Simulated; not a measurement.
# How Li absorbs and reflects light

Aim: the dielectric function of Li, and the optical constants that follow from it.

Method: DFT, PBE, plane-wave PAW, default files, scalar-relativistic, independent-particle optical response without local fields.

## 1. Set-up

It takes space group Im-3m (No. 229, cubic). Conventional cell: a = 3.509 Å, b = 3.509 Å, c = 3.509 Å, α = 90.00°, β = 90.00°, γ = 90.00°. Li has 8 Li at 3.04 Å nearest.

## 2. Ground state and bands

The self-consistent density comes first; it also tells whether there is a gap, which decides the occupations and the need for a Drude term.

This step: DFT, PBE, plane-wave PAW, default files, scalar-relativistic, ground state.

The input, input.yaml:

```yaml
crystal:
  lattice:
    - [-1.75465, 1.75465, 1.75465]
    - [1.75465, -1.75465, 1.75465]
    - [1.75465, 1.75465, -1.75465]
  atoms:
    - { symbol: Li, position: [0.0, 0.0, 0.0] }
kpoints:
  mp_grid: { grid: [9, 9, 9] }
  band_path:
    path:
      - [[0.0, 0.0, 0.0], [0.5, -0.5, 0.5], [0.0, 0.0, 0.5], [0.0, 0.0, 0.0], [0.25, 0.25, 0.25], [0.5, -0.5, 0.5]]
      - [[0.25, 0.25, 0.25], [0.0, 0.0, 0.5]]
    npoints: 10
scf:
  occupations: { method: fermi_dirac, width: 0.05 }
  n_extra_bands: 6
hamiltonian:
  xc: pbe
  pseudopotentials: { kind: paw }
output:
  forces: true
  stress: true
  populations: true
  write_bands: true
  write_density: true
  write_potential: true
  elf: true
  volumetric_format: npy
```

Launch:

```console
> dft run input.yaml --threads 4 --pin off --max-ram 8192MiB --backend cpu --events-out ev --progress --plain --runs-dir out
```

Numbers of over 12 decimals in the logs are rounded to 6 here.

Output:

```text
scf.n_extra_bands = 6 over 2 filled bands (N_el = 3.0): the run solves 8 bands
Engine: dft, x86_64-unknown-linux-gnu
Pseudopotentials: kind: paw
Pseudopotential: Li, paw, valence charge 3, recommended cutoff 420 eV (normal), Li.paw
Functional definition: PBE
  parameter kappa = 0.804
  parameter beta = 0.066725
  exchange = pbe_x(kappa = kappa, mu = beta*pi^2/3)
  correlation = pbe_c(beta = beta)
Crystal: 1 atoms, lattice volume = 21.609 Å³
Basis set: ecut = 420 eV, 429 PW (Γ), exchange–correlation on 48×48×48 points (8 copies of the dense FFT grid, shifted against one another)
Bands: 8, of which v1, the nominal top of the filled ones, is band 2 counted from 1 (1 counted from 0)
Symmetry: 48 space group operations
Space group: Im-3m (ITA 229), of the structure as read, at distance tolerance 2.8e-5 Å
k-points: 35 of 729
Non-local potential: Li, projectors of the file, l = 0: 3, l = 1: 2, l = 2: 1
PAW form: soft (Blöchl's): semilocal exchange-correlation on the pseudo side does not see the compensation charge
PAW one-centre angular grid: Li, 110 points (default); XC on 64 Gauss nodes
Initial density: superposition of atomic densities (neutral atoms: chi_scale 0, normalization atom), corrected by the library's trained network
Initial wavefunctions: pseudopotential atomic-orbital guess
Functional: x = pbe(κ = 0.804, μ = 0.219515), c = pbe(β = 0.066725)
SCF iter   1: F=—  HF=-204.688379 eV  |F-HF|=—  |Δ(HF+E_count)|=         —  Δρ=1.66e-4  dr2=4.73e-6  ethr=1.77e-3  ⟨swp⟩=4.6  Hψ=1962  notcnv=0  defer=9
preconditioner: auto → none  [insulator: Δε(μ)=0.261 eV  Ē_g=13.172 eV  σ=0.050 eV  W_gap=0.70  n_scr=0 (ndim 8)  ℏωp=8.0 eV  f_vac=0.000  D(μ)=0.68/eV (n_scr^D=0)  ε∞_Penn≈1.4]
SCF iter   2: F=—  HF=-204.688379 eV  |F-HF|=—  |Δ(HF+E_count)|=   9.56e-8  Δρ=8.61e-5  dr2=1.24e-6  ethr=1.58e-7  ⟨swp⟩=2.2  Hψ=612  notcnv=0  defer=19
iter 3 did not close the SCF: its close was put off for the readings that it lacked (scf_convergence_deferred on its scf_iter line)
SCF iter   3: F=-204.688380 eV  HF=-204.688380 eV  |F-HF|=1.86e-9  |Δ(HF+E_count)|=   1.89e-6  Δρ=4.22e-6  dr2=1.57e-9  ethr=4.15e-8  ⟨swp⟩=2.0  Hψ=264  notcnv=0  defer=19
iter 4 did not close the SCF: its close was put off for the readings that it lacked (scf_convergence_deferred on its scf_iter line)
SCF iter   4: F=-204.688380 eV  HF=-204.688380 eV  |F-HF|=1.50e-10  |Δ(HF+E_count)|=   1.59e-9  Δρ=6.40e-7  dr2=4.79e-11  ethr=5.24e-11  ⟨swp⟩=2.0  Hψ=282  notcnv=0  defer=19
iter 5 did not close the SCF: its close was put off for the readings that it lacked (scf_convergence_deferred on its scf_iter line)
SCF iter   5: F=-204.688380 eV  HF=-204.688380 eV  |F-HF|=2.27e-13  |Δ(HF+E_count)|=  1.57e-10  Δρ=7.70e-8  dr2=8.21e-13  ethr=1.60e-12  ⟨swp⟩=2.0  Hψ=266  notcnv=0  defer=19
SCF iter   6: F=-204.688380 eV  HF=-204.688380 eV  |F-HF|=0.00e0  |Δ(HF+E_count)|=  3.13e-13  Δρ=6.78e-9  dr2=6.17e-15  ethr=1.00e-12  ⟨swp⟩=4.5  Hψ=1118  notcnv=0
SCF 1 converged in 6 iterations: F = -204.688380 eV  dr2 = 6.17e-15
  greatest PAW one-centre occupation: 1.000 electrons in one spin orbital (limit 2), on the Li atom at site 0 (counted from 0), in its partial waves of l = 0
NSCF: frozen V_eff on 62 k-points
SCF converged after 6 iterations
Free energy (F): -204.688380 eV
Harris-Foulkes:  -204.688380 eV  (|F-HF|=0.00e0)
Internal energy: -204.683261 eV  (E = F + TS)
E sigma→0 (E₀):  -204.685821 eV
Entropy (-TS):   -0.005120 eV (-5.120 meV/atom)
Fermi energy:    0.800740 eV
--- Per-component energies (eV) ---
  E_band       = -92.107385
  E_kinetic    = 20.984199
  E_local      = -134.099482  (includes V_loc(G=0)·N_el)
  E_nonlocal   = -33.270925
  E_hartree    = 39.869564
  E_xc         = -9.965950
  E_vxc        = -12.825273  (∫ρ·V_xc dr)
  E_paw        = -21.003080  (= ΣΔE_a)
  E_vpaw       = -12.635041  (= ΣTr[D̂ρ^β])
  E_aug_tail   = 0.000010  (compensation charges beyond the density's cutoff)
  E_ewald      = -67.197595
  E_smearing   = -0.005120  (= −TS)
  E_closure    = 0.000000  (closes the sum)
  Σ components = -204.688380   (vs F -204.688380, Δ=0.00e0)
--- Forces (eV/Å), atoms counted from 1 ---
  atom   1  Li     0.00000000     0.00000000     0.00000000
  max |Σ_I F_I| component: 1.98e-32 eV/Å
--- Stress (GPa, compression-positive) ---
       -0.802989      -0.000000      -0.000000
       -0.000000      -0.802989      -0.000000
       -0.000000      -0.000000      -0.802989
  P = ⅓ Tr σ = -0.8030 GPa (-8.030 kbar)
--- Band table (eV; the first three rows and the last of 35) ---
  k-point 0: bands = ["-45.8004", "-2.6642", "14.7742", "14.7742", "14.7742", "19.4123", "19.4123", "19.4123"]
  k-point 1: bands = ["-45.7987", "-2.4354", "13.2771", "13.8388", "14.4011", "17.4655", "17.5633", "19.3192"]
  k-point 2: bands = ["-45.7943", "-1.7491", "9.9776", "12.4184", "13.5238", "15.7907", "16.8303", "19.4878"]
  k-point 34: bands = ["-45.7757", "4.8521", "6.2650", "6.2650", "8.4716", "9.7728", "13.6356", "26.9145"]
--- Löwdin populations: 1 site ---
  site symbol       q [e]
     0     Li      2.9157
  spilling = 0.028114 (of n_electrons = 3.000000)
```

The job ended after 5.9 s (4 threads of Intel Xeon Platinum 8488C (Sapphire Rapids), shared host; peak memory 0.4 GiB; 1.9 s of CPU time).

Reading the cycles: dr2 is the Hartree energy of the density residual (eV), the measure of convergence; HF is the Harris–Foulkes estimate of the energy, which meets the free energy F at convergence.

This step gave:

- free energy: -204.6884 eV
- Fermi energy: 0.8007 eV
- electrons: 3
- symmetry operations: 48
- pressure: -0.8030 GPa
- volume: 21.61 Å³
- gap on the path: 0 eV

There are states at the Fermi level within the smearing, so the occupations stay smeared and the carriers get a Drude term. The cell is left with a pressure of -0.8 GPa, as it stands unrelaxed at this level.

Electronic bands along the path, in eV, zero at the Fermi level; # counts the bands kept:

```
    point     #1     #2     #3     #4
        Γ  -3.46  13.97  13.97  13.97
  halfway  -1.11   8.21   8.21  10.57
        H   5.32   5.32   5.32   7.52
  halfway   1.77   3.69   6.77  10.54
        N   0.28   3.06   9.94  11.36
  halfway  -2.31   8.34  11.31  12.49
        Γ  -3.46  13.97  13.97  13.97
  halfway  -1.73   8.44   8.44   9.79
        P   3.29   3.29   3.29   7.89
  halfway   2.52   2.52   5.77  12.21
        H   5.32   5.32   5.32   7.52
jump to P   3.29   3.29   3.29   7.89
  halfway   1.04   3.17   7.01   8.75
        N   0.28   3.06   9.94  11.36
```

The electronic bands as a text plot (rows in eV, shown from -3.5 to 8.0 only):

```
    7.8 |          * *                         **          *  *
    7.3 |       *   *     *                 *             *
    6.8 |                *
    6.3 |        *      *                                    *
    5.9 |         *    *                     *     ****
    5.4 |          ****         *                 *    **** *
    4.9 |            **                       *          *
    4.4 |          *   *       *                 *
    3.9 |             * *                      *        *  *
    3.5 |                **   *                 *      *   **
    3.0 |              *   ***                   *    *      ****
    2.5 |         *     *                         ****     *
    2.0 |                                      *
    1.6 |                *                                  **
    1.1 |        *        *                   *
    0.6 |                  *                                  **
    0.1 |       *           ***              *                  *
   -0.4 |                      *
   -0.8 |                                   *
   -1.3 |     **                *
   -1.8 |    *                             *
   -2.3 |                        *        *
   -2.7 |   *                     *      *
   -3.2 |***                       ******
         Γ           H       N        Γ         P        H|P    N
```

ELF in the ac plane of the conventional cell at fractional y = 0.000, with atoms of Li within 0.2 Å of it. It is the smooth field of the valence electrons, not physical close to the nuclei.

Values in units of 1e-1, 14 rows by 14 columns, each cell a mean:
```
9.7 8.2 3.0 0.5 1.6 4.6 6.0 6.3 5.7 3.5 0.9 0.6 5.3 9.1
6.6 4.4 1.1 0.6 2.4 5.1 6.2 6.4 6.0 4.2 1.5 0.3 2.0 5.3
0.8 0.6 0.5 1.6 3.9 5.7 6.3 6.4 6.2 5.3 3.1 1.0 0.3 0.6
0.8 1.1 2.0 3.7 5.3 6.1 6.4 6.5 6.4 5.9 4.9 3.1 1.5 0.9
3.2 3.7 4.6 5.5 6.1 6.3 6.4 6.4 6.4 6.3 5.9 5.3 4.2 3.5
5.7 5.8 6.0 6.3 6.4 6.4 6.4 6.4 6.4 6.4 6.4 6.2 6.0 5.7
6.3 6.3 6.4 6.5 6.5 6.4 6.4 6.4 6.4 6.4 6.5 6.4 6.4 6.3
6.0 6.1 6.2 6.4 6.4 6.4 6.4 6.4 6.4 6.4 6.4 6.3 6.2 6.0
4.4 4.7 5.4 5.9 6.3 6.4 6.4 6.4 6.4 6.3 6.1 5.7 5.1 4.6
1.3 1.8 2.9 4.5 5.7 6.3 6.4 6.5 6.4 6.1 5.3 3.9 2.4 1.6
0.5 0.4 0.8 2.3 4.5 5.9 6.4 6.5 6.3 5.5 3.7 1.6 0.6 0.5
4.0 2.2 0.4 0.8 2.9 5.4 6.2 6.4 6.0 4.6 2.0 0.5 1.1 3.0
9.3 7.4 2.2 0.4 1.8 4.7 6.1 6.3 5.8 3.7 1.1 0.6 4.4 8.2
9.9 9.3 4.0 0.5 1.3 4.4 6.0 6.3 5.7 3.2 0.8 0.8 6.6 9.7
```

Valence density in the ac plane of the conventional cell at fractional y = 0.000, with atoms of Li within 0.2 Å of it. It is the smooth field of the valence electrons, not physical close to the nuclei.

Ten steps, logarithmic in the rise over the least value, from '_' (0.0 e/Å³) to '@' (8.2 e/Å³), each cell a mean:
```
@@##==________________..++%%
**++..__________________--++
..________________________..
____________________________
____________________________
____________________________
____________________________
____________________________
____________________________
____________________________
____________________________
==--____________________..==
%%##--__________________++##
@@%%==________________..**@@
```

## 3. Spectrum

With the density converged, the vertical transitions are summed over the zone.

This step: DFT, PBE, plane-wave PAW, default files, scalar-relativistic, independent-particle optical response without local fields.

input.yaml, the sections that differ from step 2:

```yaml
kpoints:
  mp_grid: { grid: [12, 12, 12] }
scf:
  occupations: { method: fermi_dirac, width: 0.05 }
output:
  optics:
    e_range: [0, 20]
    de: 0.05
    sigma: 0.15
    drude_damping: 0.05
    nscf_kmesh: { grid: [14, 14, 14] }
    bands: { spectra_wanted_up_to: 20 }
# crystal, hamiltonian: as in step 2
```

Output:

```text
[...]
Crystal: 1 atoms, lattice volume = 21.609 Å³
Basis set: ecut = 420 eV, 429 PW (Γ)
Bands: 6, of which v1, the nominal top of the filled ones, is band 2 counted from 1 (1 counted from 0)
[... 1 set-up line as in the run before ...]
[...]
k-points: 72 of 1728
[...]
SCF iter   1: F=—  HF=-204.681648 eV  |F-HF|=—  |Δ(HF+E_count)|=         —  Δρ=1.71e-4  dr2=4.96e-6  ethr=1.77e-3  ⟨swp⟩=4.1  Hψ=3381  notcnv=0
[...]
SCF iter   6: F=-204.681648 eV  HF=-204.681648 eV  |F-HF|=2.84e-14  |Δ(HF+E_count)|=    0.00e0  Δρ=1.92e-9  dr2=4.17e-16  ethr=1.00e-12  ⟨swp⟩=1.4  Hψ=1246  notcnv=0
SCF 1 converged in 6 iterations: F = -204.681648 eV  dr2 = 4.17e-16
[...]
NSCF: frozen V_eff on 104 k-points
output.optics: what the bands over the 14 summed would add to eps1, eps2 and the energy-loss function is held between a lower and an upper bound (3 Lanczos steps). eps1, eps2 and their loss function (loss_summed_bands) are given on every row as the summed bands alone make them. Along an axis, on a row where the two bounds hold the loss function to about 1 % of the greater of itself and 0.5 % of |1/eps|, its cell (loss_completed) is given, with the completed eps1 and eps2 that it is formed of (a cell that is left empty reads nan in the table and null in the record). The two bounds hold it so along every axis on all 400 rows up to 20.000 eV. [rest of the remark cut]
SCF converged after 6 iterations
Free energy (F): -204.681648 eV
[...]
Internal energy: -204.675920 eV  (E = F + TS)
E sigma→0 (E₀):  -204.678784 eV
Entropy (-TS):   -0.005728 eV (-5.728 meV/atom)
Fermi energy:    0.815618 eV
[...]
--- Band table (eV; the first three rows and the last of 72) ---
[...]
```

Wall time 2 s (4 threads); peak memory 0.72 GiB.

This step gave:

```
main peak of the optical conductivity above 1 eV, first axis : 4.555 eV
centre of weight of the strongest loss peak in the window    : 7.172 eV
Drude plasma energy, first axis                              : 6.573 eV
bands summed                                                 : 14
spectra valid up to                                          : 29.49 eV
program's estimate of the k-sum error in Im epsilon          : 0.52 %
electrons in the f-sum                                       : 1.893
```

Im ε, any direction against photon energy; read off at these points:

```
photon energy (eV)  Im ε, any direction
               0.5                 17.1
               1.0                 2.15
               1.5                0.639
               2.0                0.270
               2.5                0.139
               3.0                0.138
               3.5                0.557
               4.0                0.941
               4.5                0.930
               5.0                0.787
               5.5                0.596
               6.0                0.441
               6.5                0.341
               7.0                0.329
               7.5                0.328
               8.0                0.288
               8.5                0.247
               9.0                0.228
               9.5                0.209
              10.0                0.190
              10.5                0.167
              11.0                0.150
              11.5                0.147
              12.0                0.140
              12.5                0.128
              13.0                0.112
              13.5               0.0958
              14.0               0.0810
              14.5               0.0679
              15.0               0.0564
              15.5               0.0460
              16.0               0.0375
              16.5               0.0309
              17.0               0.0260
              17.5               0.0179
              18.0               0.0196
              18.5               0.0220
              19.0               0.0242
              19.5               0.0175
              20.0              0.00724
```

The Re ε, any direction by photon energy:

```
photon energy (eV)  Re ε, any direction
               0.5                 -170
               1.0                -41.6
               1.5                -17.7
               2.0                -9.26
               2.5                -5.29
               3.0                -2.98
               3.5                -1.50
               4.0                -1.06
               4.5               -0.881
               5.0               -0.734
               5.5               -0.550
               6.0               -0.338
               6.5               -0.123
               7.0               0.0676
               7.5                0.151
               8.0                0.221
               8.5                0.299
               9.0                0.368
               9.5                0.420
              10.0                0.464
              10.5                0.505
              11.0                0.548
              11.5                0.584
              12.0                0.606
              12.5                0.621
              13.0                0.639
              13.5                0.658
              14.0                0.677
              14.5                0.697
              15.0                0.716
              15.5                0.735
              16.0                0.753
              16.5                0.771
              17.0                0.787
              17.5                0.803
              18.0                0.821
              18.5                0.832
              19.0                0.839
              19.5                0.837
              20.0                0.855
```

Table of refractive index n and extinction k by photon energy:

| photon energy (eV) | n | k |
| --- | --- | --- |
| 0.5 | 0.656 | 13.0 |
| 1.0 | 0.167 | 6.45 |
| 1.5 | 0.0760 | 4.21 |
| 2.0 | 0.0443 | 3.04 |
| 2.5 | 0.0302 | 2.30 |
| 3.0 | 0.0401 | 1.73 |
| 3.5 | 0.224 | 1.25 |
| 4.0 | 0.422 | 1.11 |
| 4.5 | 0.447 | 1.04 |
| 5.0 | 0.414 | 0.951 |
| 5.5 | 0.361 | 0.825 |
| 6.0 | 0.330 | 0.668 |
| 6.5 | 0.346 | 0.493 |
| 7.0 | 0.449 | 0.366 |
| 7.5 | 0.506 | 0.324 |
| 8.0 | 0.540 | 0.266 |
| 8.5 | 0.586 | 0.211 |
| 9.0 | 0.633 | 0.180 |
| 9.5 | 0.667 | 0.157 |
| 10.0 | 0.695 | 0.136 |
| 10.5 | 0.720 | 0.116 |
| 11.0 | 0.747 | 0.100 |
| 11.5 | 0.770 | 0.0954 |
| 12.0 | 0.783 | 0.0893 |
| 12.5 | 0.792 | 0.0811 |
| 13.0 | 0.802 | 0.0697 |
| 13.5 | 0.813 | 0.0589 |
| 14.0 | 0.825 | 0.0491 |
| 14.5 | 0.836 | 0.0406 |
| 15.0 | 0.847 | 0.0333 |
| 15.5 | 0.858 | 0.0268 |
| 16.0 | 0.868 | 0.0216 |
| 16.5 | 0.878 | 0.0176 |
| 17.0 | 0.887 | 0.0147 |
| 17.5 | 0.896 | 0.00999 |
| 18.0 | 0.906 | 0.0108 |
| 18.5 | 0.912 | 0.0121 |
| 19.0 | 0.916 | 0.0132 |
| 19.5 | 0.915 | 0.00955 |
| 20.0 | 0.925 | 0.00392 |

Reflectivity at normal incidence, any direction against photon energy; read off at these points:

photon energy (eV), reflectivity at normal incidence, any direction (%) and a bar:
```
      0.5       98.5 ##############################
      1.0       98.4 ##############################
      1.5       98.4 ##############################
      2.0       98.3 ##############################
      2.5       98.1 ##############################
      3.0       96.1 #############################
      3.5       70.6 ######################
      4.0       48.3 ###############
      4.5       43.7 #############
      5.0       43.0 #############
      5.5       43.0 #############
      6.0       40.4 ############
      6.5       32.6 ##########
      7.0       19.6 ######
      7.5       14.7 ####
      8.0       11.5 ###
      8.5        8.4 ###
      9.0        6.2 ##
      9.5        4.8 #
     10.0        3.9 #
     10.5        3.1 #
     11.0        2.4 #
     11.5        2.0 #
     12.0        1.7 
     12.5        1.5 
     13.0        1.4 
     13.5        1.2 
     14.0        1.0 
     14.5        0.8 
     15.0        0.7 
     15.5        0.6 
     16.0        0.5 
     16.5        0.4 
     17.0        0.4 
     17.5        0.3 
     18.0        0.2 
     18.5        0.2 
     19.0        0.2 
     19.5        0.2 
     20.0        0.2
```

Table of loss function −Im 1/ε at q → 0, any direction by energy loss; read off at these points:

```csv
energy loss (eV),"loss function −Im 1/ε at q → 0, any direction"
0.50,5.9e-4
1.00,0.00124
1.50,0.00204
2.00,0.00314
2.50,0.00496
3.00,0.0156
3.50,0.218
4.00,0.467
4.50,0.566
5.00,0.680
5.50,0.906
6.00,1.43
6.50,2.59
6.80,3.11
7.00,2.92
7.50,2.51
8.00,2.18
8.50,1.64
9.00,1.21
9.50,0.947
10.00,0.755
10.50,0.592
11.00,0.465
11.50,0.405
12.00,0.362
12.50,0.319
13.00,0.266
13.50,0.217
14.00,0.174
14.50,0.139
15.00,0.109
15.50,0.0848
16.00,0.0659
16.50,0.0519
17.00,0.0420
17.50,0.0278
18.00,0.0290
18.50,0.0318
19.00,0.0344
19.50,0.0249
20.00,0.00991
```

From ε follow the optical constants at some laser and lamp lines:

```csv
wavelength (nm),n,k,R (%),1/α
532,0.03,2.524,98.2,17 nm
450,0.03,1.997,97.6,18 nm
405,0.05,1.659,95.1,19 nm
365,0.16,1.318,78.9,22 nm
308,0.43,1.111,47.9,22 nm
248,0.41,0.951,43.0,21 nm
193,0.34,0.520,34.3,30 nm
```

In reflection the computed colour is near white: x = 0.313, y = 0.330, luminous reflectivity 98 %.

## 4. What came out

```yaml
gap_on_the_path: 0 eV
main_peak_of_the_optical_conductivity_above_1_ev_first_axis: 4.56 eV
drude_plasma_energy_first_axis: 6.57 eV
centre_of_weight_of_the_strongest_loss_peak_in_the_window_first_axis: 7.17 eV
```

What this shows: At this level (PBE, independent particles) Li is a metal with a Drude plasma energy of 6.6 eV; it reflects 98 % at 550 nm. Along x the bare Drude plasma energy is 6.6 eV; Re ε first rises through zero at 6.79 eV. The strongest loss structure up to 20 eV has its centre of weight at 7.2 eV; a free-electron gas of the 1.9 electrons in the f-sum would put its plasmon at 11.0 eV. In reflection the computed colour is near white: x = 0.313, y = 0.330, luminous reflectivity 98 %. In the base run ε includes the program's bounded estimate of what the bands above those summed add. The carriers' damping of 0.05 eV is typed, not computed; at 0.8 eV the carriers give 100 % of Im ε along the first axis; the rest comes from the sum over bands, which at low energy also holds close bands and the noise of the mesh. The Fermi-Dirac width of 0.05 eV acts as an electron temperature of 580 K in the carriers' term.

[Logs are printed without paths, hosts, clocks, repeated set-up lines and the standing remarks that a program may print on its own settings, such as how far it seeks lower states.]

[Hosts, paths, dates, database ids (printed as entryN), source tags and the programs' standing remarks are cut or masked in the printed files.]
